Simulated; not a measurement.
## Preparing Li2Se (Fm-3m) as a host crystal

Before any defect goes in: Li2Se (Fm-3m) at rest, and how it screens a charge.

Method: plane-wave PAW DFT, PBE; relaxation of the host's cell and atoms; PAW set soft_1, in the first sound run; inputs show where later runs differ.

## (1) Starting point

It takes space group Fm-3m (No. 225, cubic). Conventional cell: a = 5.952 Å, b = 5.952 Å, c = 5.952 Å, α = 90.00°, β = 90.00°, γ = 90.00°. Li has 4 Se at 2.58 Å nearest. Se has 8 Li at 2.58 Å nearest. Farther neighbours and most contacts between anions are not listed.

## (2) Host cell relaxation

Lattice and positions are set free, within the symmetry that the program keeps.

Input file cell/input.yaml:

```yaml
crystal:
  lattice:
    - [0.0, 2.9760443, 2.9760443]
    - [2.9760443, 0.0, 2.9760443]
    - [2.9760443, 2.9760443, 0.0]
  atoms:
    - { symbol: Li, position: [0.75, 0.75, 0.75] }
    - { symbol: Li, position: [0.25, 0.25, 0.25] }
    - { symbol: Se, position: [0.0, 0.0, 0.0] }
basis:
  ecutwfc: 420
  xc_grid: 2
hamiltonian:
  xc: pbe
  pseudopotentials: { kind: paw, paw: { folder: soft_1 } }
kpoints:
  mp_grid: { grid: [8, 8, 8] }
scf:
  occupations: { method: fixed }
  max_iter: 100
relax:
  f_tol: 0.005
  max_steps: 60
  cell: {}
output:
  forces: true
  stress: true
checkpoint:
  write: "../cell.run"
  compress: false
  write_wavefunctions: false
  write_every: 100000
```

Launch:

```
> dft run input.yaml --threads 8 --pin off --max-ram 17899MiB --backend cpu --events-out ev --progress --plain --runs-dir out
```

Numbers of over 12 decimals in the logs are rounded to 6 here.

Output:

```text
[... repeated set-up lines and file paths are left out, and long positions are rounded to six places ...]
Engine: dft, x86_64-unknown-linux-gnu
Pseudopotentials: kind: paw
Pseudopotential: Li, paw, valence charge 3, recommended cutoff 420 eV (normal), soft_1/Li.paw
Pseudopotential: Se, paw, valence charge 16, recommended cutoff 420 eV (normal), soft_1/Se.paw
Functional definition: PBE
  parameter kappa = 0.804
  parameter beta = 0.066725
  exchange = pbe_x(kappa = kappa, mu = beta*pi^2/3)
  correlation = pbe_c(beta = beta)
Crystal: 3 atoms, lattice volume = 52.717 Å³
Basis set: ecut = 420 eV, 965 PW (Γ), exchange–correlation on 60×60×60 points (8 copies of the dense FFT grid, shifted against one another)
Bands: 15, of which v1, the nominal top of the filled ones, is band 11 counted from 1 (10 counted from 0)
Symmetry: 48 space group operations
Space group: Fm-3m (ITA 225), of the structure as read, at distance tolerance 3.7e-5 Å
k-points: 29 of 512
Non-local potential: Li, projectors of the file, l = 0: 3, l = 1: 2, l = 2: 1
Non-local potential: Se, projectors of the file, l = 0: 2, l = 1: 2, l = 2: 3, l = 3: 1
PAW form: soft (Blöchl's): semilocal exchange-correlation on the pseudo side does not see the compensation charge
PAW one-centre angular grid: Li, 110 points (default); XC on 96 Gauss nodes
PAW one-centre angular grid: Se, 590 points (default); XC on 64 Gauss nodes
Initial density: superposition of atomic densities (chi_scale 0.1, normalization cell, long waves kept (reshape's long-wave potential 0.00 eV rms))
Initial wavefunctions: pseudopotential atomic-orbital guess
Functional: x = pbe(κ = 0.804, μ = 0.219515), c = pbe(β = 0.066725)
SCF iter   1: F=—  HF=-5882.285395 eV  |F-HF|=—  |Δ(HF+E_count)|=         —  Δρ=3.22e-2  dr2=3.07e-1  ethr=3.10e-3  ⟨swp⟩=3.7  Hψ=1792  notcnv=0  defer=35
preconditioner: auto → none  [insulator: Δε(μ)=2.778 eV  Ē_g=10.320 eV  n_scr=14 (ndim 8)  ℏωp=14.5 eV  f_vac=0.000  ε∞_Penn≈3.0]
SCF iter   2: F=—  HF=-5882.259171 eV  |F-HF|=—  |Δ(HF+E_count)|=   2.62e-2  Δρ=1.54e-2  dr2=7.26e-2  ethr=1.40e-3  ⟨swp⟩=2.0  Hψ=740  notcnv=0  defer=43
SCF iter   3: F=—  HF=-5882.273033 eV  |F-HF|=—  |Δ(HF+E_count)|=   1.39e-2  Δρ=2.15e-3  dr2=2.85e-3  ethr=3.30e-4  ⟨swp⟩=2.0  Hψ=587  notcnv=0  defer=51
SCF iter   4: F=—  HF=-5882.272106 eV  |F-HF|=—  |Δ(HF+E_count)|=   9.27e-4  Δρ=3.32e-4  dr2=9.07e-5  ethr=1.30e-5  ⟨swp⟩=2.0  Hψ=821  notcnv=0  defer=52
SCF iter   5: F=—  HF=-5882.272114 eV  |F-HF|=—  |Δ(HF+E_count)|=   8.01e-6  Δρ=1.16e-4  dr2=5.28e-6  ethr=4.12e-7  ⟨swp⟩=2.0  Hψ=817  notcnv=0  defer=47
SCF iter   6: F=-5882.272123 eV  HF=-5882.272123 eV  |F-HF|=2.97e-8  |Δ(HF+E_count)|=   9.34e-6  Δρ=1.45e-5  dr2=8.54e-8  ethr=4.55e-10  ⟨swp⟩=3.0  Hψ=1613  notcnv=0
SCF 1 converged in 6 iterations: F = -5882.272123 eV  dr2 = 8.54e-8
  greatest PAW one-centre occupation: 1.000 electrons in one spin orbital (limit 2), on the Se atom at site 2 (counted from 0), in its partial waves of l = 2
relax step   1: F+E_penalty+E_count = -5882.27212323 eV  Δ(F+E_penalty+E_count) = +0.000e0 eV  max|allowed force component| = 1.542e-17 eV/Å  Δτ_max = 0.0000 Å  P = +0.976 GPa  Ω = 52.717 Å³  (6 SCF iters, dr2 threshold 1.00e-7 eV, accepted)
[... the SCF cycles and remarks between the steps are left out from here to the last step ...]
relax step   2: F+E_penalty+E_count = -5882.27638093 eV  Δ(F+E_penalty+E_count) = -4.258e-3 eV  max|allowed force component| = 5.243e-17 eV/Å  Δτ_max = 0.0000 Å  P = +0.130 GPa  Ω = 53.978 Å³  energy of the carried Pulay correction = -2.842e-5 eV  (4 SCF iters, dr2 threshold 3.00e-7 eV, accepted)
relax step   3: F+E_penalty+E_count = -5882.27645988 eV  Δ(F+E_penalty+E_count) = -7.895e-5 eV  max|allowed force component| = 6.476e-17 eV/Å  Δτ_max = 0.0000 Å  P = +0.005 GPa  Ω = 54.176 Å³  energy of the carried Pulay correction = -3.283e-5 eV  (3 SCF iters, dr2 threshold 4.20e-8 eV, accepted)
Initial wavefunctions: pseudopotential atomic-orbital guess (no wavefunctions were taken with the density)
iter 1 solved again at ethr=2.88e-7 eV; its pass at ethr=3.10e-3 eV (dr2=6.35e-5 eV) is discarded
SCF iter   1: F=—  HF=-5882.274728 eV  |F-HF|=—  |Δ(HF+E_count)|=         —  Δρ=3.15e-4  dr2=1.94e-6  ethr=2.88e-7  ⟨swp⟩=2.1  Hψ=2729  notcnv=0  defer=35
SCF iter   2: F=—  HF=-5882.276036 eV  |F-HF|=—  |Δ(HF+E_count)|=   1.31e-3  Δρ=1.58e-4  dr2=5.28e-7  ethr=8.83e-9  ⟨swp⟩=2.0  Hψ=584  notcnv=0  defer=27
SCF iter   3: F=—  HF=-5882.276375 eV  |F-HF|=—  |Δ(HF+E_count)|=   3.39e-4  Δρ=8.12e-5  dr2=1.31e-7  ethr=2.40e-9  ⟨swp⟩=2.0  Hψ=570  notcnv=0  defer=29
SCF iter   4: F=—  HF=-5882.276491 eV  |F-HF|=—  |Δ(HF+E_count)|=   1.16e-4  Δρ=7.69e-6  dr2=2.73e-9  ethr=5.95e-10  ⟨swp⟩=2.2  Hψ=609  notcnv=0  defer=29
SCF iter   5: F=—  HF=-5882.276492 eV  |F-HF|=—  |Δ(HF+E_count)|=   9.81e-7  Δρ=7.55e-7  dr2=2.73e-10  ethr=1.24e-11  ⟨swp⟩=2.0  Hψ=754  notcnv=0  defer=30
SCF iter   6: F=-5882.276492 eV  HF=-5882.276492 eV  |F-HF|=1.37e-10  |Δ(HF+E_count)|=   3.87e-9  Δρ=1.52e-7  dr2=1.61e-11  ethr=1.00e-12  ⟨swp⟩=5.7  Hψ=1804  notcnv=0
SCF 4 converged in 6 iterations: F = -5882.276492 eV  dr2 = 1.61e-11
relax step   4: F+E_penalty+E_count = -5882.27649218 eV  Δ(F+E_penalty+E_count) = -3.230e-5 eV  max|allowed force component| = 6.014e-17 eV/Å  Δτ_max = 0.0000 Å  P = +0.005 GPa  Ω = 54.176 Å³  stress off target by 4.66e-3 GPa  SCF on the basis re-selected at this cell (its energy is not comparable with the rows above)  (6 SCF iters)
basis re-selected at this cell: Δ(F+E_penalty+E_count) = -3.230e-5 eV, ΔP = -0.000 GPa vs the last step (what re-selecting the basis moved, of the pressure what is left beyond the Pulay correction that the steps carried, after the strain that the cell walked [...]
SCF converged after 6 iterations
Free energy (F): -5882.276492 eV
Harris-Foulkes:  -5882.276492 eV  (|F-HF|=1.37e-10)
Internal energy: -5882.276492 eV  (E = F + TS)
E sigma→0 (E₀):  -5882.276492 eV
Fermi energy:    3.199835 eV
--- Per-component energies (eV) ---
  E_band       = -594.767813
  E_kinetic    = 145.176747
  E_local      = -3266.489837  (includes V_loc(G=0)·N_el)
  E_nonlocal   = -393.885961
  E_hartree    = 1629.534458
  E_xc         = -104.330325
  E_vxc        = -115.248939  (∫ρ·V_xc dr)
  E_paw        = -2178.380907  (= ΣΔE_a)
  E_vpaw       = -223.388945  (= ΣTr[D̂ρ^β])
  E_aug_tail   = 0.000195  (compensation charges beyond the density's cutoff)
  E_ewald      = -1713.900862
  E_smearing   = -0.000000  (= −TS)
  E_closure    = -0.000000  (closes the sum)
  Σ components = -5882.276492   (vs F -5882.276492, Δ=0.00e0)
--- Forces (eV/Å), atoms counted from 1 ---
  atom   1  Li     0.00000000    -0.00000000     0.00000000
  atom   2  Li    -0.00000000     0.00000000    -0.00000000
  atom   3  Se    -0.00000000     0.00000000     0.00000000
  max |Σ_I F_I| component: 2.78e-17 eV/Å
--- Stress (GPa, compression-positive) ---
        0.004663      -0.000000      -0.000000
       -0.000000       0.004663      -0.000000
       -0.000000      -0.000000       0.004663
  P = ⅓ Tr σ = 0.0047 GPa (0.047 kbar)
--- Relaxed structure (3 steps of the walk, 3 accepted, 1 SCFs on fresh bases) ---
  F+E_penalty+E_count = -5882.27649218 eV   max|allowed force component| = 6.014e-17 eV/Å   (the final SCF, on the basis selected at the relaxed cell)
  cell:  # Å, volume = 54.1764 Å³
    - [0, 3.003262, 3.003262]
    - [3.003262, 0, 3.003262]
    - [3.003262, 3.003262, 0]
  atoms:
    - { symbol: Li, position: [0.75, 0.75, 0.75] }
    - { symbol: Li, position: [0.25, 0.25, 0.25] }
    - { symbol: Se, position: [0, 0, 0] }
```

Run time: 2.3 s. Hardware: 8 threads of Intel Xeon at 2.60GHz (Ice Lake), shared host; peak memory 0.43 GiB.

The steps of the relaxation:

```
step  energy less that of the first step (eV)  largest force component (eV/Å)  pressure (GPa)  volume (Å³)
   1                                   0.0000                          0.0000            0.98        52.72
   2                                  -0.0043                          0.0000            0.13        53.98
   3                                  -0.0043                          0.0000            0.01        54.18
  4*                                  -0.0044                          0.0000            0.00        54.18
```

Relaxation steps marked * repeat the geometry before them on a plane-wave basis chosen anew for their cell, so energy and pressure can jump there.

Forces are held to the 48 operations that the run works with; a distortion that breaks them can't arise in this run.

```
conventional cell, symmetrised  before  after  change
                         a (Å)   5.952  6.007  +0.9 %
                         b (Å)   5.952  6.007  +0.9 %
                         c (Å)   5.952  6.007  +0.9 %
              volume (Å³/atom)   17.57  18.06  +2.8 %
```

The relaxed structure:

```xyz
3
Lattice="0.0000 3.0033 3.0033 3.0033 0.0000 3.0033 3.0033 3.0033 0.0000" Properties=species:S:1:pos:R:3 pbc="T T T"
Li    4.5049    4.5049    4.5049
Li    1.5016    1.5016    1.5016
Se    0.0000    0.0000    0.0000
```

Numbers from this step:

```
pressure : 0.004663 GPa
```

The relaxation ends with a pressure of 0.00 GPa.

## (3) Dielectric tensors of the host

The response to a uniform electric field gives the electronic dielectric tensor.

This step: plane-wave PAW DFPT, PBEsol; dielectric tensors, Born charges and zone-centre modes of the host; PAW set soft_1.

Input file eps/input.yaml:

```yaml
crystal:
  lattice:
    - [0.0, 3.0032624226, 3.0032624226]
    - [3.0032624226, 0.0, 3.0032624226]
    - [3.0032624226, 3.0032624226, 0.0]
  atoms:
    - { symbol: Li, position: [0.75, 0.75, 0.75] }
    - { symbol: Li, position: [0.25, 0.25, 0.25] }
    - { symbol: Se, position: [0.0, 0.0, 0.0] }
basis:
  ecutwfc: 420
hamiltonian:
  xc: pbesol
  pseudopotentials: { kind: paw, paw: { folder: soft_1 }, xc_functional: pbe }
kpoints:
  mp_grid: { grid: [7, 7, 7] }
scf:
  occupations: { method: fixed }
  max_iter: 100
phonons:
  method: dfpt
  dielectric: true
  rigid_motions: translations
```

Output:

```text
[...]
Crystal: 3 atoms, lattice volume = 54.176 Å³
Basis set: ecut = 420 eV, 1067 PW (Γ), exchange–correlation on 60×60×60 points (8 copies of the dense FFT grid, shifted against one another)
Bands: 15, of which v1, the nominal top of the filled ones, is band 11 counted from 1 (10 counted from 0)
Symmetry: 48 space group operations
k-points: 64 of 343 (irreducible under 4 space group operations, time reversal used)
[...]
SCF iter   1: F=—  HF=-5833.993624 eV  |F-HF|=—  |Δ(HF+E_count)|=         —  Δρ=3.09e-2  dr2=2.88e-1  ethr=3.10e-3  ⟨swp⟩=4.4  Hψ=3882  notcnv=0  defer=78
[...]
SCF iter   8: F=-5833.977166 eV  HF=-5833.977166 eV  |F-HF|=1.00e-11  |Δ(HF+E_count)|=  1.27e-10  Δρ=8.77e-8  dr2=6.31e-12  ethr=1.00e-12  ⟨swp⟩=7.1  Hψ=5026  notcnv=0
SCF 1 converged in 8 iterations: F = -5833.977166 eV  dr2 = 6.31e-12
[...]
NSCF: frozen V_eff on 6 k-points
DFPT response loops at Γ: preconditioner auto → none (the input reference at scf.mixing.eps_inf says where Resta's filter doesn't serve); β = 0.50; Broyden in place of MSR1
── the response to a field inside a basis, on 8×8×8 k-points: an SCF that follows is theirs, and a resumed run solves both again ──
Bands: 12, of which v1, the nominal top of the filled ones, is band 11 counted from 1 (10 counted from 0)
k-points: 60 of 512 (irreducible under 12 space group operations)
[...]
Eigensolver: Dense (60 Hₖ)
SCF iter   1: F=—  HF=-5833.975095 eV  |F-HF|=—  |Δ(HF+E_count)|=         —  Δρ=5.88e-5  dr2=5.00e-7  ethr=1.00e-1
[...]
SCF iter   3: F=-5833.975097 eV  HF=-5833.975097 eV  |F-HF|=1.41e-8  |Δ(HF+E_count)|=   3.82e-7  Δρ=9.40e-6  dr2=2.48e-8  ethr=8.13e-10
SCF 1 converged in 3 iterations: F = -5833.975097 eV  dr2 = 2.48e-8
[...]
SCF converged after 8 iterations
Free energy (F): -5833.977166 eV
[...]
Internal energy: -5833.977166 eV  (E = F + TS)
E sigma→0 (E₀):  -5833.977166 eV
Fermi energy:    3.117071 eV
[...]
--- Band table (eV; the first three rows and the last of 64) ---
[...]
[... further k-points left out ...]
--- Phonons (Γ-DFPT): 2 representative perturbations + reference, on 64 of 343 k-points (Σ response iterations 6) ---
  k mesh reduced under 4 symmetry operations, with k and −k counted as one. Each operation leaves every solved perturbation unchanged. A smaller set is not considered because the run solves the response to a homogeneous field
  ASR residual: 6.381e-5 → 0.000e0 eV/Å²; symmetrization residual: 7.193e-7 eV/Å²
  ASR residual per site (eV/Å²): 3.63e-6 3.63e-6 6.38e-5
  Γ frequencies (cm⁻¹): 0.00 0.00 0.00 270.62 270.62 270.62 337.46 337.46 337.46
  ε∞ (high-frequency dielectric tensor):
        4.398307     0.000000    -0.000000
        0.000000     4.398307     0.000000
       -0.000000     0.000000     4.398307
  ε⁰ (static dielectric tensor: ions relaxed, cell fixed):
        8.236865    -0.000000    -0.000000
       -0.000000     8.236865    -0.000000
       -0.000000    -0.000000     8.236865
  ε⁰ − ε∞ (ionic part):
        3.838558    -0.000000    -0.000000
       -0.000000     3.838558    -0.000000
       -0.000000    -0.000000     3.838558
  softest optical mode at Γ: 270.62 cm⁻¹; the repairs (sum rule, projections) moved no ω² at Γ by more than (0.69 cm⁻¹)²
  Born effective charges Z* (e; rows j = field, columns β = displacement):
    site 0:
         0.95575   -0.00000    0.00000
         0.00000    0.95575    0.00000
         0.00000    0.00000    0.95575
    site 1:
         0.95575   -0.00000   -0.00000
         0.00000    0.95575    0.00000
        -0.00000    0.00000    0.95575
    site 2:
        -1.91151    0.00000    0.00000
        -0.00000   -1.91151   -0.00000
        -0.00000   -0.00000   -1.91151
  Z* charge neutrality: 1.935e-4 e pre-enforcement
  solved inside a basis spanned on kpoints, on 8×8×8 k-points, its susceptibility summed on 12×12×12: ε∞ is read to err by 1.1e-2, Z* by 1.7e-2 e (field_mesh: kpoints solves on kpoints); Z* is corrected for what the basis lacks
  optical modes at Γ without the LO–TO term, one row a degenerate level:
      ω (cm⁻¹)  modes    IR ((D/Å)²/amu)
        270.62      3            21.4222
        337.46      3             0.0000
  optical modes at Γ + LO–TO along q̂ = [1.0000, 0.0000, 0.0000]:
      ω (cm⁻¹)  modes    IR ((D/Å)²/amu)
        270.62      2            14.2815
        337.46      3             0.0000
        370.34      1             7.1407
  optical modes at Γ + LO–TO along q̂ = [0.0000, 1.0000, 0.0000]:
      ω (cm⁻¹)  modes    IR ((D/Å)²/amu)
        270.62      2            14.2815
        337.46      3             0.0000
        370.34      1             7.1407
  optical modes at Γ + LO–TO along q̂ = [0.0000, 0.0000, 1.0000]:
      ω (cm⁻¹)  modes    IR ((D/Å)²/amu)
        270.62      2            14.2815
        337.46      3             0.0000
        370.34      1             7.1407
```

Run time: 7.9 s. Hardware: 8 threads; peak memory 0.65 GiB.

Electronic dielectric tensor:

```
4.40 0.00 0.00
0.00 4.40 0.00
0.00 0.00 4.40
```

Static dielectric tensor:

```
8.24 0.00 0.00
0.00 8.24 0.00
0.00 0.00 8.24
```

The electronic dielectric tensor is isotropic, 4.40. The static dielectric tensor is isotropic, 8.24.

[end of part 1 of 3]

[Logs are printed without paths, hosts, clocks, repeated set-up lines and the standing remarks that a program may print on its own settings, such as how far it seeks lower states.]

[Hosts, paths, dates, database ids (printed as entryN), source tags and the programs' standing remarks are cut or masked in the printed files.]

[Runs of the host that timed out are not shown.]

[For some hosts the program warned that the k-mesh of the response run may be too coarse for force constants and the static dielectric constant; such warnings are not always shown.]
